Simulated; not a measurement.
# Eu2ZnSb2: which magnetic order is lowest

A self-consistent run ends on one state, which hangs on the start. Several orders of Eu2ZnSb2 are therefore started and their energies compared.

Method: PBEsol with U = 6 eV on Eu f; plane-wave spin-polarised DFT, collinear, default PAW files, self-consistent single point.

## (1) Starting point

Symmetry: P-6m2, No. 187, hexagonal system. The conventional cell has a = 4.675 Å, b = 4.675 Å, c = 8.134 Å, α = 90.00°, β = 90.00°, γ = 120.00°. Nearest to Eu lie 6 Sb at 3.27 to 3.50 Å and 3 Zn at 3.50 Å. Nearest to Zn lie 3 Sb at 2.70 Å and 6 Eu at 3.50 Å. Sb has 6 Eu at 3.27 Å nearest. Nearest to Sb lie 3 Zn at 2.70 Å and 6 Eu at 3.50 Å. Farther neighbours are not listed.

## (2) Order 1, typed as ferro ++

A self-consistent run from these starting moments shows which magnetic state they lead to.

All moments start parallel, the simplest order.

The input, input.yaml:

```yaml
crystal:
  lattice:
    - [4.6751830375, 0.0, 0.0]
    - [-2.3375915188, 4.0488272778, 0.0]
    - [0.0, 0.0, 8.133557]
  atoms:
    - { symbol: Eu, position: [0.66666667, 0.33333333, 0.226403], spin: 7.0 }
    - { symbol: Eu, position: [0.66666667, 0.33333333, 0.773597], spin: 7.0 }
    - { symbol: Zn, position: [0.0, 0.0, 0.5] }
    - { symbol: Sb, position: [0.0, 0.0, 0.0] }
    - { symbol: Sb, position: [0.33333333, 0.66666667, 0.5] }
magnetization:
  spin_polarized: true
kpoints:
  mp_grid: { grid: [10, 10, 6] }
hamiltonian:
  xc: pbesol
  hubbard:
    sites: [{ species: Eu, l: f, u_eff: 6.0 }]
    projectors: ortho-atomic
scf:
  occupations: { method: fermi_dirac, width: 0.1 }
  lower_state_search: "off"
checkpoint:
  write: ground.run
  compress: false
  write_wavefunctions: false
  write_every: 100000
output:
  write_density: true
  write_potential: true
  elf: true
  volumetric_format: npy
```

Started as:

```
$ dft run input.yaml --threads 4 --pin off --max-ram 8192MiB --backend cpu --events-out ev --progress --plain --runs-dir out
```

Numbers of over 12 decimals in the logs are rounded to 6 here.

Output:

```text
Engine: dft, aarch64-unknown-linux-gnu
Pseudopotentials: kind: paw
Pseudopotential: Eu, paw, valence charge 17, recommended cutoff 420 eV (normal), Eu.paw
Pseudopotential: Zn, paw, valence charge 12, recommended cutoff 420 eV (normal), Zn.paw
Pseudopotential: Sb, paw, valence charge 15, recommended cutoff 420 eV (normal), Sb.paw
Functional definition: PBEsol
  exchange = pbesol_x
  correlation = pbesol_c
Crystal: 5 atoms, lattice volume = 153.960 Å³
Basis set: ecut = 420 eV, 2997 PW (Γ)
Bands: 54, of which v1, the nominal top of the filled ones, is band 38 counted from 1 (37 counted from 0)
Symmetry: 12 space group operations
Space group: P-6m2 (ITA 187), of the structure as read, at distance tolerance 5.4e-5 Å
Magnetic group: BNS 187.209 (UNI 1439), of the structure as read, at distance tolerance 5.4e-5 Å
k-points: 56 of 600 (time reversal used)
Non-local potential: Eu, projectors of the file, l = 0: 3, l = 1: 2, l = 2: 2, l = 3: 3
Non-local potential: Zn, projectors of the file, l = 0: 2, l = 1: 2, l = 2: 3, l = 3: 1
Non-local potential: Sb, projectors of the file, l = 0: 2, l = 1: 2, l = 2: 2, l = 3: 2
PAW form: soft (Blöchl's): semilocal exchange-correlation on the pseudo side does not see the compensation charge
PAW frozen core: Eu, regenerated for the run's functional, and the local potential with it (the file was generated under x = pbe(κ = 0.804, μ = 0.219515), c = pbe(β = 0.066725))
PAW frozen core: Zn, regenerated for the run's functional, and the local potential with it (the file was generated under x = pbe(κ = 0.804, μ = 0.219515), c = pbe(β = 0.066725))
PAW frozen core: Sb, regenerated for the run's functional, and the local potential with it (the file was generated under x = pbe(κ = 0.804, μ = 0.219515), c = pbe(β = 0.066725))
PAW one-centre angular grid: Eu, 590 points (default); XC on 64 Gauss nodes
PAW one-centre angular grid: Zn, 590 points (default); XC on 64 Gauss nodes
PAW one-centre angular grid: Sb, 590 points (default); XC on 64 Gauss nodes
Initial density: superposition of atomic densities (chi_scale 0.1, normalization cell)
Starting moments: Σ|m| = 14 μB on 2 of 5 sites
Initial wavefunctions: pseudopotential atomic-orbital guess
Functional: x = pbesol(κ = 0.804, μ = 0.123457), c = pbesol(β = 0.046)
SCF iter   1: F=—  HF=-33426.479339 eV  |F-HF|=—  |Δ(HF+E_count)|=         —  Δρ=2.37e-1 (↑2.37e-1 ↓1.77e-1)  dr2=9.90e0  dr2_m=5.99e1  M=14.148 μB ∫|m|=14.785 μB  β_m=1.00  ethr=3.10e-3  ⟨swp⟩=6.3  Hψ=24269  notcnv=0
preconditioner: auto → Kerker (q_TF=auto, 2.425 Å⁻¹)  [metal: Δε(μ)=0.015 eV  Ē_g=11.317 eV  σ=0.100 eV  W_gap=0.04  n_scr=36 (ndim 8)  ℏωp=21.6 eV  f_vac=0.000  D(μ)=0.82/eV (n_scr^D=2)]
spin=Collinear: Kerker preconditioning applied to the charge; magnetization (m = ρ↑ − ρ↓) channel mixes plain (no charge-response kernel on spin).
SCF iter   2: F=—  HF=-33412.337693 eV  |F-HF|=—  |Δ(HF+E_count)|=    1.41e1  Δρ=4.48e-2 (↑4.48e-2 ↓1.87e-2)  dr2=4.11e0  dr2_m=1.21e0  M=14.025 μB ∫|m|=14.503 μB  β_m=1.00  ethr=3.10e-3  ⟨swp⟩=4.1  Hψ=15929  notcnv=0  defer=485
SCF iter   3: F=—  HF=-33417.973333 eV  |F-HF|=—  |Δ(HF+E_count)|=    5.64e0  Δρ=9.57e-3 (↑9.57e-3 ↓6.64e-3)  dr2=1.62e0  dr2_m=1.34e-2  M=14.015 μB ∫|m|=14.383 μB  β_m=1.00  ethr=3.10e-3  ⟨swp⟩=3.9  Hψ=11421  notcnv=0  defer=506
SCF iter   4: F=—  HF=-33422.846361 eV  |F-HF|=—  |Δ(HF+E_count)|=    4.87e0  Δρ=1.30e-2 (↑1.30e-2 ↓3.55e-3)  dr2=2.65e-1  dr2_m=4.97e-2  M=14.010 μB ∫|m|=14.325 μB  β_m=0.30  ethr=2.13e-3  ⟨swp⟩=5.3  Hψ=14572  notcnv=0  defer=508
SCF iter   5: F=—  HF=-33426.555364 eV  |F-HF|=—  |Δ(HF+E_count)|=    3.71e0  Δρ=4.98e-3 (↑4.98e-3 ↓4.95e-3)  dr2=1.76e-1  dr2_m=7.91e-3  M=14.061 μB ∫|m|=14.355 μB  β_m=1.00  ethr=3.49e-4  ⟨swp⟩=3.2  Hψ=11648  notcnv=0  defer=502
SCF iter   6: F=—  HF=-33427.790199 eV  |F-HF|=—  |Δ(HF+E_count)|=    1.23e0  Δρ=2.82e-3 (↑2.82e-3 ↓2.65e-3)  dr2=6.41e-2  dr2_m=6.36e-4  M=14.060 μB ∫|m|=14.337 μB  β_m=1.00  ethr=2.32e-4  ⟨swp⟩=3.1  Hψ=11647  notcnv=0  defer=502
SCF iter   7: F=—  HF=-33428.513987 eV  |F-HF|=—  |Δ(HF+E_count)|=   7.24e-1  Δρ=5.95e-3 (↑5.95e-3 ↓1.05e-3)  dr2=6.12e-2  dr2_m=1.47e-2  M=14.015 μB ∫|m|=14.309 μB  β_m=0.30  ethr=8.43e-5  ⟨swp⟩=3.2  Hψ=12359  notcnv=0  defer=502
SCF iter   8: F=—  HF=-33428.721526 eV  |F-HF|=—  |Δ(HF+E_count)|=   2.08e-1  Δρ=1.87e-3 (↑1.87e-3 ↓9.91e-4)  dr2=4.82e-3  dr2_m=2.39e-3  M=14.038 μB ∫|m|=14.323 μB  β_m=1.00  ethr=8.05e-5  ⟨swp⟩=2.7  Hψ=10290  notcnv=0  defer=475
SCF iter   9: F=—  HF=-33428.849804 eV  |F-HF|=—  |Δ(HF+E_count)|=   1.28e-1  Δρ=1.65e-3 (↑1.65e-3 ↓5.34e-4)  dr2=6.23e-3  dr2_m=5.84e-4  M=14.055 μB ∫|m|=14.340 μB  β_m=1.00  ethr=6.34e-6  ⟨swp⟩=2.3  Hψ=10657  notcnv=0  defer=474
SCF iter  10: F=—  HF=-33428.902785 eV  |F-HF|=—  |Δ(HF+E_count)|=   5.30e-2  Δρ=6.31e-4 (↑6.31e-4 ↓2.62e-4)  dr2=5.26e-4  dr2_m=2.09e-4  M=14.049 μB ∫|m|=14.333 μB  β_m=1.00  ethr=6.34e-6  ⟨swp⟩=2.3  Hψ=10873  notcnv=0  defer=474
[...]
Mixer restart at iter 11: flushing history
spin-set hold released at iteration 11 (site moments contracting): the magnetisation degrees of freedom join the quasi-Newton model from the next iteration; the mixer history was flushed
SCF iter  12: F=—  HF=-33428.944390 eV  |F-HF|=—  |Δ(HF+E_count)|=   1.28e-2  Δρ=1.78e-4 (↑1.78e-4 ↓1.30e-4)  dr2=4.13e-4  dr2_m=1.42e-5  M=14.053 μB ∫|m|=14.337 μB  β_m=0.65  ethr=6.39e-7  ⟨swp⟩=2.0  Hψ=9239  notcnv=0  defer=474
SCF iter  13: F=—  HF=-33428.957733 eV  |F-HF|=—  |Δ(HF+E_count)|=   1.33e-2  Δρ=8.26e-4 (↑8.26e-4 ↓1.04e-4)  dr2=6.41e-4  dr2_m=2.98e-4  M=14.049 μB ∫|m|=14.332 μB  β_m=0.51  ethr=5.43e-7  ⟨swp⟩=2.2  Hψ=10775  notcnv=0  defer=474
SCF iter  14: F=—  HF=-33428.957416 eV  |F-HF|=—  |Δ(HF+E_count)|=   3.17e-4  Δρ=1.75e-4 (↑1.75e-4 ↓9.67e-5)  dr2=3.99e-5  dr2_m=2.46e-5  M=14.052 μB ∫|m|=14.334 μB  β_m=0.76  ethr=5.43e-7  ⟨swp⟩=2.0  Hψ=9494  notcnv=0  defer=474
SCF iter  15: F=—  HF=-33428.957432 eV  |F-HF|=—  |Δ(HF+E_count)|=   1.57e-5  Δρ=5.19e-5 (↑5.19e-5 ↓2.23e-5)  dr2=1.28e-5  dr2_m=1.28e-6  M=14.052 μB ∫|m|=14.334 μB  β_m=0.88  ethr=5.25e-8  ⟨swp⟩=2.0  Hψ=6717  notcnv=0  defer=474
SCF iter  16: F=—  HF=-33428.957431 eV  |F-HF|=—  |Δ(HF+E_count)|=   9.27e-7  Δρ=1.59e-5 (↑1.59e-5 ↓1.40e-5)  dr2=3.62e-6  dr2_m=4.25e-8  M=14.053 μB ∫|m|=14.335 μB  β_m=0.94  ethr=1.68e-8  ⟨swp⟩=2.4  Hψ=7891  notcnv=0  defer=474
SCF iter  17: F=—  HF=-33428.957432 eV  |F-HF|=—  |Δ(HF+E_count)|=   5.57e-7  Δρ=2.03e-5 (↑2.03e-5 ↓2.01e-5)  dr2=1.98e-6  dr2_m=5.25e-9  M=14.053 μB ∫|m|=14.335 μB  β_m=0.72  ethr=4.76e-9  ⟨swp⟩=2.0  Hψ=6924  notcnv=0  defer=474
iter 18 met the thresholds in force, and the SCF goes on: an eigenvalue changes by 1.09 meV, over its tolerance of 0.50 meV (output.eigenvalues, Limitations)
SCF iter  18: F=-33428.957431 eV  HF=-33428.957431 eV  |F-HF|=2.74e-8  |Δ(HF+E_count)|=   1.05e-6  Δρ=4.34e-6 (↑2.91e-6 ↓4.34e-6)  dr2=6.72e-8  dr2_m=1.06e-8  M=14.053 μB ∫|m|=14.335 μB  β_m=0.84  ethr=1.32e-10  ⟨swp⟩=15.5  Hψ=33694  notcnv=0
SCF iter  19: F=-33428.957431 eV  HF=-33428.957431 eV  |F-HF|=4.44e-10  |Δ(HF+E_count)|=   5.93e-9  Δρ=1.02e-6 (↑1.02e-6 ↓7.39e-7)  dr2=7.18e-9  dr2_m=1.72e-10  M=14.053 μB ∫|m|=14.335 μB  ethr=8.84e-11  ⟨swp⟩=2.4  Hψ=16672  notcnv=0
SCF 1 converged in 19 iterations: F = -33428.957431 eV  dr2 = 7.18e-9
  greatest PAW one-centre occupation: 1.000 electrons in one spin orbital (limit 2), on the Eu atom at site 1 (counted from 0), in its partial waves of l = 0
SCF converged after 19 iterations
an eigenvalue changed by more than its tolerance at an iteration that met the thresholds in force, so the SCF went on 1 time: the last check found none over its tolerance
Magnetization: 14.0528 μB (45.0264 up, 30.9736 down)
Absolute magnetization: 14.3384 μB (∫|ρ↑−ρ↓|, with the PAW one-centre terms)
Spin contamination: 0.0952 ħ² per cell (⟨S²⟩ above its minimum at these occupations)
Per-site moments (μB) at R_I (Å): [(6.924848, 1.347857), (6.924848, 1.347857), (0.010756, 1.113428), (-0.087672, 1.347857), (-0.021113, 1.113428)]
Free energy (F): -33428.957431 eV
Harris-Foulkes:  -33428.957431 eV  (|F-HF|=4.44e-10)
Internal energy: -33428.892880 eV  (E = F + TS)
E sigma→0 (E₀):  -33428.925156 eV
Entropy (-TS):   -0.064550 eV (-12.910 meV/atom)
Fermi energy:    9.238883 eV
--- Per-component energies (eV) ---
  E_band       = -390.328585
  E_kinetic    = 1245.734469
  E_local      = -9305.506995  (includes V_loc(G=0)·N_el)
  E_nonlocal   = 2311.349487
  E_hartree    = 3945.947123
  E_xc         = -759.742562
  E_vxc        = -647.012517  (∫ρ·V_xc dr)
  E_hubbard    = 0.350283  (on-site DFT+U / exact-exchange correction)
  E_vhub       = -41.026902  (the Hubbard potential's part of the band-sum identity)
  E_paw        = -23374.393649  (= ΣΔE_a)
  E_vpaw       = -1845.762803  (= ΣTr[D̂ρ^β])
  E_aug_tail   = -0.000373  (compensation charges beyond the density's cutoff)
  E_ewald      = -7495.265393
  E_core_change = 2.634731  (= ΣΔE_core)
  E_smearing   = -0.064550  (= −TS)
  E_closure    = -0.000000  (closes the sum)
  Σ components = -33428.957431   (vs F -33428.957431, Δ=0.00e0)
--- Band table (eV; the first three rows and the last of 112) ---
  k-point 0 ↑: bands = [... 34 lower, 7.5671, 7.5671, 7.5921, 7.5921, 7.5922, 7.5950, 7.7687, 7.7687, ... 12 higher]
  k-point 1 ↑: bands = [... 34 lower, 7.5247, 7.5357, 7.5774, 7.5774, 7.5923, 7.5949, 7.8623, 7.8623, ... 12 higher]
  k-point 2 ↑: bands = [... 34 lower, 7.5148, 7.5549, 7.5549, 7.5759, 7.5925, 7.5946, 8.0242, 8.0242, ... 12 higher]
  k-point 55 ↓: bands = [... 34 lower, 13.0110, 13.2367, 13.4005, 13.6417, 14.0597, 14.7063, 14.7280, 14.8627, ... 12 higher]
Occupation matrices written to <dir>
```

Run time: 65 s. Hardware: 4 threads of Arm Neoverse V1, shared host; peak memory 1.1 GiB; 4.1 min of CPU time.

In the SCF lines HF is the Harris–Foulkes energy and dr2 the Hartree energy of the density residual, in eV; the loop may stop once dr2 is under the threshold and the program's other checks hold. Hψ counts applications of the Hamiltonian.

Site moment by atom:

```csv
atom,site moment (μB)
Eu1,6.92
Eu2,6.92
Zn3,0.01
Sb4,-0.09
Sb5,-0.02
```

The run ends ferromagnetic, with moments up to 6.92 μB.

Spin density in the ac plane at fractional y = 0.000, with atoms of Zn and Sb within 0.2 Å of it.

Ten even steps from '0' (-1.01 × 1e-2 e/Å³) to '9' (1.67 × 1e-2 e/Å³), each cell a mean:
```
22002344431012
11013455432001
00024556543100
11235677654321
23345789865432
34456799875443
44456788765544
55555667655555
55545555555455
44444455544444
33444445444443
34433444443344
34434445443443
34444455444444
44444555554444
55555566655555
44555677765544
44456799865444
33446799865433
12345688764322
00134566653210
00013455542100
22002444431012
12102344431012
```
Columns run along a (4.7 Å), rows up along c (8.1 Å). Atoms in or near the plane, at fractional coordinates: Zn at (0.00, 0.50), Sb at (0.00, 0.00).

Valence density in the ac plane at fractional y = 0.000, with atoms of Zn and Sb within 0.2 Å of it. It is the smooth field of the valence electrons, not physical close to the nuclei.

Ten steps, logarithmic in the rise over the least value, from '_' (0 e/Å³) to '@' (33 e/Å³), each cell a mean:
```
%%**--..____________..::==##
++==::..______________..--==
::....________________....::
..________________________..
____________________________
____________________________
____________________________
____________________________
____________________________
::::..__________________..::
##++::________________..--**
@@##--..______________..==%%
%%**::..______________..==##
==--..________________..::--
....______________________..
____________________________
____________________________
____________________________
____________________________
____________________________
......__________________....
----....______________..::--
##++--..____________..::==**
%%##--..____________..::++%%
```
Columns run along a (4.7 Å), rows up along c (8.1 Å). Atoms in or near the plane, at fractional coordinates: Zn at (0.00, 0.50), Sb at (0.00, 0.00).

ELF in the ac plane at fractional y = 0.000, with atoms of Zn and Sb within 0.2 Å of it. It is the smooth field of the valence electrons, not physical close to the nuclei.

Values, 24 rows by 14 columns, each cell a mean:
```
0.01 0.08 0.29 0.49 0.65 0.50 0.23 0.16 0.34 0.60 0.61 0.40 0.20 0.03
0.16 0.25 0.39 0.57 0.60 0.36 0.13 0.09 0.20 0.47 0.63 0.48 0.33 0.20
0.37 0.42 0.53 0.61 0.43 0.17 0.06 0.05 0.09 0.26 0.54 0.60 0.48 0.39
0.57 0.60 0.62 0.48 0.20 0.07 0.06 0.06 0.06 0.10 0.31 0.56 0.62 0.59
0.60 0.57 0.47 0.25 0.09 0.06 0.09 0.10 0.07 0.06 0.13 0.35 0.52 0.59
0.41 0.37 0.27 0.12 0.05 0.06 0.10 0.12 0.08 0.05 0.07 0.18 0.32 0.39
0.24 0.22 0.17 0.09 0.05 0.06 0.08 0.09 0.07 0.05 0.06 0.12 0.19 0.23
0.20 0.20 0.19 0.16 0.11 0.10 0.10 0.10 0.10 0.10 0.13 0.17 0.20 0.20
0.19 0.19 0.22 0.25 0.25 0.24 0.24 0.24 0.24 0.25 0.25 0.24 0.21 0.19
0.16 0.18 0.21 0.28 0.37 0.42 0.44 0.44 0.43 0.40 0.34 0.24 0.20 0.17
0.02 0.08 0.19 0.26 0.42 0.49 0.51 0.51 0.51 0.48 0.36 0.22 0.15 0.04
0.00 0.02 0.15 0.25 0.43 0.51 0.50 0.50 0.51 0.49 0.35 0.21 0.09 0.00
0.01 0.04 0.17 0.26 0.43 0.50 0.51 0.50 0.51 0.48 0.35 0.22 0.12 0.02
0.09 0.15 0.20 0.27 0.40 0.47 0.49 0.49 0.48 0.45 0.36 0.23 0.19 0.12
0.19 0.19 0.21 0.27 0.31 0.32 0.32 0.32 0.32 0.32 0.30 0.25 0.20 0.19
0.19 0.20 0.21 0.19 0.16 0.14 0.14 0.14 0.14 0.15 0.18 0.21 0.21 0.20
0.21 0.20 0.17 0.11 0.07 0.07 0.08 0.08 0.07 0.06 0.08 0.14 0.19 0.21
0.32 0.29 0.21 0.10 0.05 0.06 0.10 0.11 0.08 0.05 0.06 0.14 0.24 0.31
0.54 0.50 0.39 0.18 0.07 0.06 0.10 0.12 0.08 0.06 0.10 0.27 0.44 0.52
0.62 0.62 0.58 0.37 0.14 0.06 0.07 0.08 0.06 0.08 0.22 0.48 0.61 0.62
0.45 0.50 0.59 0.58 0.32 0.11 0.05 0.04 0.06 0.17 0.45 0.61 0.56 0.47
0.26 0.33 0.44 0.60 0.55 0.28 0.10 0.07 0.15 0.39 0.62 0.53 0.39 0.29
0.04 0.14 0.33 0.51 0.64 0.46 0.20 0.13 0.29 0.56 0.63 0.43 0.25 0.08
0.00 0.04 0.25 0.47 0.65 0.54 0.27 0.18 0.37 0.62 0.60 0.38 0.15 0.01
```
Columns run along a (4.7 Å), rows up along c (8.1 Å). Atoms in or near the plane, at fractional coordinates: Zn at (0.00, 0.50), Sb at (0.00, 0.00).

## (3) Start 2: antiferro +−

Now an order with opposed moments, at the same cutoff and smearing.

input.yaml, the sections that differ from step 2:

```yaml
crystal:
  lattice:
    - [4.6751830375, 0.0, 0.0]
    - [-2.3375915188, 4.0488272778, 0.0]
    - [0.0, 0.0, 8.133557]
  atoms:
    - { symbol: Eu, position: [0.66666667, 0.33333333, 0.226403], spin: 7.0 }
    - { symbol: Eu, position: [0.66666667, 0.33333333, 0.773597], spin: -7.0 }
    - { symbol: Zn, position: [0.0, 0.0, 0.5] }
    - { symbol: Sb, position: [0.0, 0.0, 0.0] }
    - { symbol: Sb, position: [0.33333333, 0.66666667, 0.5] }
# magnetization, kpoints, hamiltonian, scf, checkpoint: as in step 2
# output: removed
```

Output:

```text
[...]
Crystal: 5 atoms, lattice volume = 153.960 Å³
Basis set: ecut = 420 eV, 2997 PW (Γ)
Bands: 54, of which v1, the nominal top of the filled ones, is band 38 counted from 1 (37 counted from 0)
Symmetry: 6 space group operations
[...]
k-points: 72 of 600 (time reversal used)
[...]
Starting moments: Σ|m| = 14 μB on 2 of 5 sites
Starting magnetic order: altermagnet, g-wave, bulk spin-momentum locking; spin-degenerate planes through Γ normal to [0 0 1], [1 -1 0], [1 2 0], [2 1 0] of the run's lattice
[...]
SCF iter   1: F=—  HF=-33426.679485 eV  |F-HF|=—  |Δ(HF+E_count)|=         —  Δρ=2.09e-1 (↑2.09e-1 ↓2.09e-1)  dr2=9.94e0  dr2_m=6.00e1  M=-0.000 μB ∫|m|=14.944 μB  β_m=1.00  ethr=3.10e-3  ⟨swp⟩=6.1  Hψ=32934  notcnv=0  defer=10
[...]
SCF iter  18: F=-33428.958722 eV  HF=-33428.958722 eV  |F-HF|=1.14e-8  |Δ(HF+E_count)|=   8.40e-7  Δρ=3.81e-6 (↑3.81e-6 ↓3.81e-6)  dr2=6.29e-8  dr2_m=1.34e-8  M=-0.000 μB ∫|m|=14.317 μB  ethr=1.32e-10  ⟨swp⟩=2.7  Hψ=23629  notcnv=0
SCF 1 converged in 18 iterations: F = -33428.958722 eV  dr2 = 6.29e-8
[...]
SCF converged after 18 iterations
Magnetization: -0.0000 μB (38.0000 up, 38.0000 down)
Absolute magnetization: 14.3201 μB (∫|ρ↑−ρ↓|, with the PAW one-centre terms)
[...]
Per-site moments (μB) at R_I (Å): [(6.936625, 1.347857), (-6.936625, 1.347857), (-1.154544085821541e-9, 1.113428), (-5.793359982393415e-9, 1.347857), (-1.6328632037835521e-9, 1.113428)]
Free energy (F): -33428.958722 eV
[...]
Internal energy: -33428.894875 eV  (E = F + TS)
E sigma→0 (E₀):  -33428.926799 eV
Entropy (-TS):   -0.063847 eV (-12.769 meV/atom)
Fermi energy:    9.239837 eV
[...]
Occupation matrices written to <dir>
```

Run time: 62 s. Hardware: 4 threads; peak memory 1.3 GiB.

Site moment by atom:

```csv
atom,site moment (μB)
Eu1,6.94
Eu2,-6.94
Zn3,0.00
Sb4,0.00
Sb5,0.00
```

The run ends antiferromagnetic, with moments up to 6.94 μB, 0.258 meV an atom below the first run in free energy.

(Continued in part 2 of 2.)

[Logs and program files are shortened in this print: banners, set-up blocks, solver, clock and traceback lines can be left out without a mark of their own.]

[Logs are printed without paths, hosts, clocks, repeated set-up lines and the standing remarks that a program may print on its own settings, such as how far it seeks lower states.]

[Hosts, paths, dates, database ids (printed as entryN), source tags and the programs' standing remarks are cut or masked in the printed files.]

[Where a cell is said to come from a database of computed structures, the database is the Materials Project.]
